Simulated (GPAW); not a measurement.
# Near-edge structure at the Ag L₃ edge of KAgF3 (Cmmm), part 3 of 3

How does the Ag L₃ edge of KAgF3 (Cmmm) move when the bonds are compressed or stretched?

GPAW 26.7.0; X-ray absorption from dipole matrix elements to empty bands, plane-wave PAW PBE.

So far. Step 4 (Spectrum with XCH, Ag atom 1): The energy difference (zero at 3395 eV) isn't read as a photon energy: for so heavy an absorber the terms left out (core spin–orbit splitting, the hole's spin, the functional's error) amount to tens of eV or more. Step 6 (Spectrum with XCH, Ag atom 1): Against the first run the r.m.s. difference is 5 %. The highest intensity below 24 eV stays at 17.6 eV.

### Step 7. Supercell without a hole, the energy reference

Level of this step: plane-wave PAW DFT, PBE, self-consistent field (GPAW).

The cell changes for the next run, so it gets a reference energy of its own.

The cell differs from the one that the last finished run ended in (a 5.990 → 6.111 Å, b 5.990 → 6.111 Å, c 5.990 → 6.111 Å).

scf.py reads:

```python
import numpy as np
from ase import Atoms
from ase.parallel import parprint, paropen
from gpaw import GPAW, PW, FermiDirac, Mixer, MixerDif, setup_paths
from gpaw.test import gen
setup_paths.insert(0, '.')
gen('Ag', name='nch2p', xcname='PBE', corehole=(2, 1, 0), write_xml=True)
from gpaw.mpi import world
world.barrier()

atoms = Atoms('Ag2K2F6',
    cell=[[3.12362575, -3.16604162, 4.19109178],
     [3.12362575, 3.16604162, 4.19109178],
     [-3.12362575, -3.16604162, 4.19109178]],
    scaled_positions=[[0.5, 0, 0.5],
     [0.5, 0.5, 0],
     [0, 0.25, 0.25],
     [0, 0.75, 0.75],
     [0.5, 0.25, 0.75],
     [0.5, 0.75, 0.25],
     [0, 0.25, 0.75],
     [0, 0.75, 0.25],
     [0.5, 0.75, 0.75],
     [0.5, 0.25, 0.25]],
    pbc=True)
atoms.calc = calc = GPAW(legacy_gpaw=True, mode=PW(500), xc='PBE', setups={0: 'nch2p'},
    kpts={'size': (4, 4, 4), 'gamma': True}, occupations=FermiDirac(0.1),
    charge=0, mixer=Mixer(0.1, 5, 50), maxiter=150,
    convergence={'density': 0.0001}, txt='scf.txt')
energy = atoms.get_potential_energy() + calc.get_reference_energy()
ef = calc.get_fermi_level()
out = dict(energy=energy, fermi=ef, forces=atoms.get_forces().tolist())
parprint(f'all-electron energy {energy:.4f} eV, Fermi level {ef:.4f} eV')
ev = np.array([[calc.get_eigenvalues(k, s) for k in range(len(calc.get_ibz_k_points()))] for s in range(calc.get_number_of_spins())])
out['homo'], out['lumo'], out['counts'] = ev[ev < ef].max(), ev[ev > ef].min(), sorted(set((ev < ef).sum((0, 2)).tolist()))
out['filled'] = (ev[:, 0] < ef).sum(1).tolist()
import json
with paropen('out.json', 'w') as f:
    json.dump(out, f)
```

Command:

```
$ OMP_NUM_THREADS=1 mpirun -n 2 gpaw python scf.py
```

Numbers of over 12 decimals in the logs are rounded to 6 here.

Log:

```text
Input parameters:
  convergence: {density: 0.0001}
  kpts: {gamma: True,
         size: (4, 4, 4)}
  maxiter: 150
  mixer: {backend: pulay,
          beta: 0.1,
          method: separate,
          nmaxold: 5,
          weight: 50}
  mode: {ecut: 500.0,
         name: pw}
  occupations: {fixmagmom: False,
                name: fermi-dirac,
                width: 0.1}
  setups: {0: nch2p}
  xc: PBE

Initialize ...

[...]
*s    :     0.838281
4p(6) :    -2.152673     0.097467
5p(0) :    -0.027117     1.000444
4d(10):    -0.273619     0.444645
*d    :     0.726381
--------------------------------

Diagonalizing with gridspacing h=0.050

state   all-electron     PAW
-------------------------------
5s:      -0.161719    -0.161848
4p:      -2.152673    -2.153187
4d:      -0.273619    -0.274436
*f:                    0.069174
-------------------------------
all-electron energy -338281.2724 eV, Fermi level 2.0133 eV
[key lines of the parts left out:]
Converged after 17 iterations.
Dipole moment: (-0.000000, -0.000000, -0.000000) |e|*Ang
Free energy:    -36.667155
Fermi level: 2.01334
```

Run time: 64 s. Hardware: 2 MPI ranks of Arm Neoverse V1, shared host; peak memory 0.3 GiB; 2.1 min of CPU time.

Reference energy: -338281.272 eV with the cores included.

### Step 8. Spectrum with XCH, Ag atom 1

Shorter bonds are expected to push antibonding states and scattering resonances up, and longer ones down; the cell is scaled to test that.

Changed against the first core-hole run: volume scale from 1 to 1.03.

xas.py reads:

```python
import numpy as np
from ase import Atoms
from ase.parallel import parprint, paropen
from gpaw import GPAW, PW, FermiDirac, Mixer, MixerDif, setup_paths
from gpaw.test import gen
setup_paths.insert(0, '.')
gen('Ag', name='fch2p', xcname='PBE', corehole=(2, 1, 1), write_xml=True)
from gpaw.mpi import world
world.barrier()

atoms = Atoms('Ag2K2F6',
    cell=[[3.12362575, -3.16604162, 4.19109178],
     [3.12362575, 3.16604162, 4.19109178],
     [-3.12362575, -3.16604162, 4.19109178]],
    scaled_positions=[[0.5, 0, 0.5],
     [0.5, 0.5, 0],
     [0, 0.25, 0.25],
     [0, 0.75, 0.75],
     [0.5, 0.25, 0.75],
     [0.5, 0.75, 0.25],
     [0, 0.25, 0.75],
     [0, 0.75, 0.25],
     [0.5, 0.75, 0.75],
     [0.5, 0.25, 0.25]],
    pbc=True)
atoms.calc = calc = GPAW(legacy_gpaw=True, mode=PW(500), xc='PBE', setups={0: 'fch2p'},
    kpts={'size': (4, 4, 4), 'gamma': True}, occupations=FermiDirac(0.1),
    charge=-1, mixer=Mixer(0.1, 5, 50), maxiter=150,
    convergence={'density': 0.0001}, txt='scf.txt')
energy = atoms.get_potential_energy() + calc.get_reference_energy()
ef = calc.get_fermi_level()
out = dict(energy=energy, fermi=ef, forces=atoms.get_forces().tolist())
parprint(f'all-electron energy {energy:.4f} eV, Fermi level {ef:.4f} eV')
ev = np.array([[calc.get_eigenvalues(k, s) for k in range(len(calc.get_ibz_k_points()))] for s in range(calc.get_number_of_spins())])
out['homo'], out['lumo'], out['counts'] = ev[ev < ef].max(), ev[ev > ef].min(), sorted(set((ev < ef).sum((0, 2)).tolist()))
out['filled'] = (ev[:, 0] < ef).sum(1).tolist()

from ase.units import Ha
from gpaw.xas import dipole_matrix_elements
nb = int(calc.get_number_of_electrons() / 2) + 102
top, nb = nb, nb + 8 + nb // 12
nscf = calc.fixed_density(kpts={'size': (4, 4, 4), 'gamma': True}, nbands=nb,
    convergence={'bands': top, 'eigenstates': 1e-5}, maxiter=60, txt='nscf.txt')
cell = atoms.cell.array
ops = [cell.T @ U.T @ np.linalg.inv(cell.T) for U in nscf.wfs.kd.symmetry.op_scc]
E = np.arange(-6, 34, 0.1)
fwhm = np.interp(E, [4, 25], [2.4, 3.5])
Y, X, zero, highest = 0, 0, 1e9, 1e9
for spin in range(nscf.get_number_of_spins()):
    wfs = nscf.wfs
    A = dipole_matrix_elements(wfs.setups[0])
    eps = np.zeros((wfs.kd.nibzkpts, nb))
    d = np.zeros((3, A.shape[1], wfs.kd.nibzkpts, nb), complex)
    for kpt in wfs.kpt_u:
        if kpt.s == spin and 0 in kpt.P_ani:
            eps[kpt.k] = kpt.eps_n * Ha
            d[:, :, kpt.k] = (kpt.weight * wfs.nspins / 2) ** 0.5 * np.inner(A, kpt.P_ani[0])
    world.sum(eps)
    world.sum(d)
    T = np.einsum('amkn,bmkn->abkn', d, d.conj()).real
    T = sum(np.einsum('ai,ijkn,bj->abkn', R, T, R) for R in ops) / len(ops)
    empty = eps > ef
    zero, highest = min(zero, eps[empty].min()), min(highest, eps[:, top - 1].min())
    lines = [(eps, T, empty)] if spin == 0 else lines + [(eps, T, empty)]
for eps, T, empty in lines:
    f = np.einsum('aakn->akn', T).reshape(3, -1)
    x = eps.ravel() - zero
    w = np.interp(x, E, fwhm) / 2.35482
    g = np.exp(-0.5 * ((E[:, None] - x) / w) ** 2) / (w * (2 * np.pi) ** 0.5)
    Y = Y + (f * empty.ravel()) @ g.T
    X = X + (f * ~empty.ravel()) @ g.T
out.update(E=E.round(2).tolist(), xas=Y.tolist(), xes=X.tolist(), zero=zero, valid=highest - zero, nk=len(eps), nb=nb)
for i in range(0, len(E), 10):
    parprint(f'{E[i]:7.2f}', *(f'{v:10.3e}' for v in Y[:, i]))
import json
with paropen('out.json', 'w') as f:
    json.dump(out, f)
```

Command:

```
$ OMP_NUM_THREADS=1 mpirun -n 2 gpaw python xas.py
```

Log:

```text
Input parameters:
  charge: -1
  convergence: {density: 0.0001}
  kpts: {gamma: True,
         size: (4, 4, 4)}
  maxiter: 150
  mixer: {backend: pulay,
          beta: 0.1,
          method: separate,
          nmaxold: 5,
          weight: 50}
  mode: {ecut: 500.0,
         name: pw}
  occupations: {fixmagmom: False,
                name: fermi-dirac,
                width: 0.1}
  setups: {0: fch2p}
  xc: PBE

[...]
*d    :     0.236048
--------------------------------

Diagonalizing with gridspacing h=0.050

state   all-electron     PAW
-------------------------------
5s:      -0.469851    -0.470095
4p:      -2.739812    -2.740288
4d:      -0.763952    -0.764808
*f:                   -0.022195
-------------------------------
all-electron energy -334886.1737 eV, Fermi level 2.0797 eV
[...]
32.00  5.197e-06  5.065e-06  5.779e-06
  33.00  4.127e-06  4.035e-06  4.636e-06
[key lines of the parts left out:]
Converged after 14 iterations.
Dipole moment: (-0.000000, -0.000000, -0.000000) |e|*Ang
Free energy:    -46.419586
Fermi level: 2.07973
```

The job ended after 3.3 min (2 MPI ranks; peak memory 0.49 GiB).

```
E (eV)  first run  this run
  -2.0       0.10      0.09
  -1.0       0.45      0.43
   0.0       0.79      0.76
   1.0       0.55      0.52
   2.0       0.17      0.17
   3.0       0.11      0.12
   4.0       0.22      0.24
   5.0       0.33      0.34
   6.0       0.37      0.37
   7.0       0.40      0.39
   8.0       0.57      0.55
   9.0       0.76      0.74
  10.0       0.76      0.76
  11.0       0.71      0.71
  12.0       0.82      0.82
  13.0       0.96      0.94
  14.0       1.04      1.03
  15.0       1.32      1.34
  16.0       2.00      2.05
  17.0       2.68      2.73
  18.0       2.74      2.74
  19.0       2.24      2.22
  20.0       1.73      1.72
  21.0       1.46      1.48
  22.0       1.40      1.45
  23.0       1.52      1.62
  24.0       1.80      1.94
  25.0       2.15      2.29
  26.0       2.45      2.59
  27.0       2.71      2.88
  28.0       3.02      3.24
  29.0       3.39      3.60
  30.0       3.70      3.84
  31.0       3.81      3.82
  32.0       3.60      3.41
```

The scaled spectrum changes by 5 % r.m.s. The highest intensity below 24 eV goes from 17.6 eV (2.81) to 17.4 eV (2.83).

The photon energy of the zero moves by -0.06 eV.

### Step 9. Reference energy of the supercell

The cell changes for the next run, so it gets a reference energy of its own.

The cell differs from the one that the last finished run ended in (a 6.111 → 6.228 Å, b 6.111 → 6.228 Å, c 6.111 → 6.228 Å).

scf.py, as its differences from that of step 7:

```diff
@@ -11,5 +11,5 @@
 atoms = Atoms('Ag2K2F6',
-    cell=[[3.12362575, -3.16604162, 4.19109178],
-     [3.12362575, 3.16604162, 4.19109178],
-     [-3.12362575, -3.16604162, 4.19109178]],
+    cell=[[3.18313765, -3.22636163, 4.27094124],
+     [3.18313765, 3.22636163, 4.27094124],
+     [-3.18313765, -3.22636163, 4.27094124]],
     scaled_positions=[[0.5, 0, 0.5],
```

Command:

```
$ OMP_NUM_THREADS=1 mpirun -n 2 gpaw python scf.py
```

Log:

```text
Input parameters:
  convergence: {density: 0.0001}
  kpts: {gamma: True,
         size: (4, 4, 4)}
  maxiter: 150
  mixer: {backend: pulay,
          beta: 0.1,
          method: separate,
          nmaxold: 5,
          weight: 50}
  mode: {ecut: 500.0,
         name: pw}
  occupations: {fixmagmom: False,
                name: fermi-dirac,
                width: 0.1}
  setups: {0: nch2p}
  xc: PBE

Initialize ...

[...]
*s    :     0.838281
4p(6) :    -2.152673     0.097467
5p(0) :    -0.027117     1.000444
4d(10):    -0.273619     0.444645
*d    :     0.726381
--------------------------------

Diagonalizing with gridspacing h=0.050

state   all-electron     PAW
-------------------------------
5s:      -0.161719    -0.161848
4p:      -2.152673    -2.153187
4d:      -0.273619    -0.274436
*f:                    0.069174
-------------------------------
all-electron energy -338281.2567 eV, Fermi level 1.3205 eV
[key lines of the parts left out:]
Converged after 17 iterations.
Dipole moment: (0.000000, -0.000000, 0.000000) |e|*Ang
Free energy:    -36.654056
Fermi level: 1.32049
```

Wall time 98 s (2 MPI ranks); peak memory 0.32 GiB; 3.3 min of CPU time.

Reference energy: -338281.257 eV with the cores included.

### Step 10. Spectrum with XCH, Ag atom 1

Shorter bonds are expected to push antibonding states and scattering resonances up, and longer ones down; the cell is scaled to test that.

Changed against the first core-hole run: volume scale from 1 to 1.09.

xas.py, as its differences from that of step 8:

```diff
@@ -11,5 +11,5 @@
 atoms = Atoms('Ag2K2F6',
-    cell=[[3.12362575, -3.16604162, 4.19109178],
-     [3.12362575, 3.16604162, 4.19109178],
-     [-3.12362575, -3.16604162, 4.19109178]],
+    cell=[[3.18313765, -3.22636163, 4.27094124],
+     [3.18313765, 3.22636163, 4.27094124],
+     [-3.18313765, -3.22636163, 4.27094124]],
     scaled_positions=[[0.5, 0, 0.5],
@@ -39,3 +39,3 @@
 from gpaw.xas import dipole_matrix_elements
-nb = int(calc.get_number_of_electrons() / 2) + 102
+nb = int(calc.get_number_of_electrons() / 2) + 107
 top, nb = nb, nb + 8 + nb // 12
```

Command:

```
$ OMP_NUM_THREADS=1 mpirun -n 2 gpaw python xas.py
```

Log:

```text
Input parameters:
  charge: -1
  convergence: {density: 0.0001}
  kpts: {gamma: True,
         size: (4, 4, 4)}
  maxiter: 150
  mixer: {backend: pulay,
          beta: 0.1,
          method: separate,
          nmaxold: 5,
          weight: 50}
  mode: {ecut: 500.0,
         name: pw}
  occupations: {fixmagmom: False,
                name: fermi-dirac,
                width: 0.1}
  setups: {0: fch2p}
  xc: PBE

[...]
*d    :     0.236048
--------------------------------

Diagonalizing with gridspacing h=0.050

state   all-electron     PAW
-------------------------------
5s:      -0.469851    -0.470095
4p:      -2.739812    -2.740288
4d:      -0.763952    -0.764808
*f:                   -0.022195
-------------------------------
all-electron energy -334886.2684 eV, Fermi level 1.3940 eV
[...]
32.00  4.247e-06  4.155e-06  4.828e-06
  33.00  3.278e-06  3.254e-06  3.742e-06
[key lines of the parts left out:]
Converged after 14 iterations.
Dipole moment: (0.000000, -0.000000, 0.000000) |e|*Ang
Free energy:    -46.517721
Fermi level: 1.39399
```

Elapsed: 4.6 min, on 2 MPI ranks; peak memory 0.52 GiB.

```
E (eV)  first run  this run
  -2.0       0.10      0.09
  -1.0       0.45      0.40
   0.0       0.79      0.70
   1.0       0.55      0.48
   2.0       0.17      0.16
   3.0       0.11      0.13
   4.0       0.22      0.27
   5.0       0.33      0.37
   6.0       0.37      0.37
   7.0       0.40      0.37
   8.0       0.57      0.52
   9.0       0.76      0.70
  10.0       0.76      0.74
  11.0       0.71      0.71
  12.0       0.82      0.81
  13.0       0.96      0.91
  14.0       1.04      1.01
  15.0       1.32      1.39
  16.0       2.00      2.18
  17.0       2.68      2.82
  18.0       2.74      2.72
  19.0       2.24      2.16
  20.0       1.73      1.70
  21.0       1.46      1.52
  22.0       1.40      1.59
  23.0       1.52      1.85
  24.0       1.80      2.22
  25.0       2.15      2.58
  26.0       2.45      2.89
  27.0       2.71      3.25
  28.0       3.02      3.64
  29.0       3.39      3.91
  30.0       3.70      3.92
  31.0       3.81      3.55
  32.0       3.60      2.87
```

The scaled spectrum changes by 14 % r.m.s. The highest intensity below 24 eV goes from 17.6 eV (2.81) to 17.4 eV (2.87).

The photon energy of the zero moves by -0.17 eV.

### Step 11. The volumes side by side

```
volume  nearest distance (Å)  shift of the zero (eV)  maximum 1 (eV above own zero)  maximum 2 (eV above own zero)
  0.97                 2.054                   +0.07                            0.2                           17.6
     1                 2.075                   +0.00                            0.2                           17.6
  1.03                 2.096                   -0.06                            0.2                           17.4
  1.09                 2.135                   -0.17                            0.0                           17.4
```

The curves, each shifted by its zero's change so that they share one photon-energy axis, counted from the zero at V × 1:

```
E (eV)  V × 0.97  V × 1  V × 1.03  V × 1.09
  -2.0      0.09   0.10      0.11      0.12
  -1.0      0.43   0.45      0.46      0.47
   0.0      0.81   0.79      0.76      0.69
   1.0      0.60   0.55      0.50      0.41
   2.0      0.20   0.17      0.16      0.13
   3.0      0.11   0.11      0.12      0.15
   4.0      0.20   0.22      0.24      0.29
   5.0      0.31   0.33      0.35      0.37
   6.0      0.36   0.37      0.37      0.36
   7.0      0.40   0.40      0.40      0.39
   8.0      0.57   0.57      0.56      0.55
   9.0      0.77   0.76      0.75      0.72
  10.0      0.77   0.76      0.75      0.73
  11.0      0.71   0.71      0.72      0.72
  12.0      0.82   0.82      0.83      0.83
  13.0      0.97   0.96      0.95      0.92
  14.0      1.05   1.04      1.04      1.05
  15.0      1.28   1.32      1.37      1.51
  16.0      1.89   2.00      2.11      2.33
  17.0      2.60   2.68      2.75      2.86
  18.0      2.75   2.74      2.71      2.63
  19.0      2.30   2.24      2.18      2.06
  20.0      1.77   1.73      1.70      1.65
  21.0      1.46   1.46      1.47      1.52
  22.0      1.35   1.40      1.46      1.62
  23.0      1.42   1.52      1.64      1.91
  24.0      1.65   1.80      1.96      2.28
  25.0      1.98   2.15      2.31      2.63
  26.0      2.29   2.45      2.61      2.95
  27.0      2.53   2.71      2.90      3.32
  28.0      2.79   3.02      3.26      3.70
  29.0      3.14   3.39      3.62      3.94
  30.0      3.49   3.70      3.85      3.89
  31.0      3.71   3.81      3.80      3.45
  32.0      3.70   3.60      3.37      2.75
```

### Step 12. Outcome

```json
{
  "absorber and edge": "Ag L₃, atom 1 of the ground-state input (counted from 1)",
  "surroundings": "2 F at 2.08 Å and 4 F at 2.20 Å (distorted octahedral, site symmetry mmm)",
  "highest intensity below 24 eV": "17.6 eV above the zero, height 2.81"
}
```

In words: From V × 0.97 to V × 1.09 the nearest distance grows by 0.081 Å and the zero moves by -0.24 eV. Above their own zero, the maxima move from 0.2 to 0.0 eV and from 17.6 to 17.4 eV. The Ag L₃ edge of atom 1, with 2 F at 2.08 Å and 4 F at 2.20 Å (distorted octahedral, site symmetry mmm), has its highest intensity of the first 24 eV at 17.6 eV above the zero, 2.8 times the mean level of the first 20 eV (Gaussian full width 2.4 eV up to 4 eV, rising linearly to 3.5 eV at 25 eV). At the Ag L₃ edge of atom 1 polarisation matters most near 0.2 eV, where the curves differ by 0.7 on this scale. Only the L₃ part is meant: spin–orbit coupling of the core level isn't computed and the L₂ copy isn't added. The script folds with a Gaussian, whereas the core hole's own line is a Lorentzian, so the onset is too steep and the first peak too high. The primitive cell holds an odd number of electrons, so a spin-paired run has to come out metallic; that is right for a metal, but some such compounds are magnetic or distorted insulators. The holes are only 6.1 Å apart, so the shape is probably not converged with cell size; no larger cell was run here. The mesh is coarse (0.36 Å⁻¹ between points), so small maxima may be mesh ripples. Lifetime broadening is put in by hand, and intensities beyond about 20 eV depend on it and on the partial waves. The structure is a published determination, not relaxed.

[Banner, clock and machine lines of the logs are left out without a mark of their own.]

[Logs are printed without paths, hosts, clocks, repeated set-up lines and the standing remarks that a program may print on its own settings, such as how far it seeks lower states.]

[Hosts, paths, dates, database ids (printed as entryN), source tags and the programs' standing remarks are cut or masked in the printed files.]

[Lists of maxima count a maximum above −3 eV only where it reaches 4 % of the highest in the window and stands out from its surroundings by 2 % of it (1.5 % where it reaches 55 %); shoulders and weaker maxima are passed over, and of the rest the first, up to two pre-edge ones and the few strongest are named.]
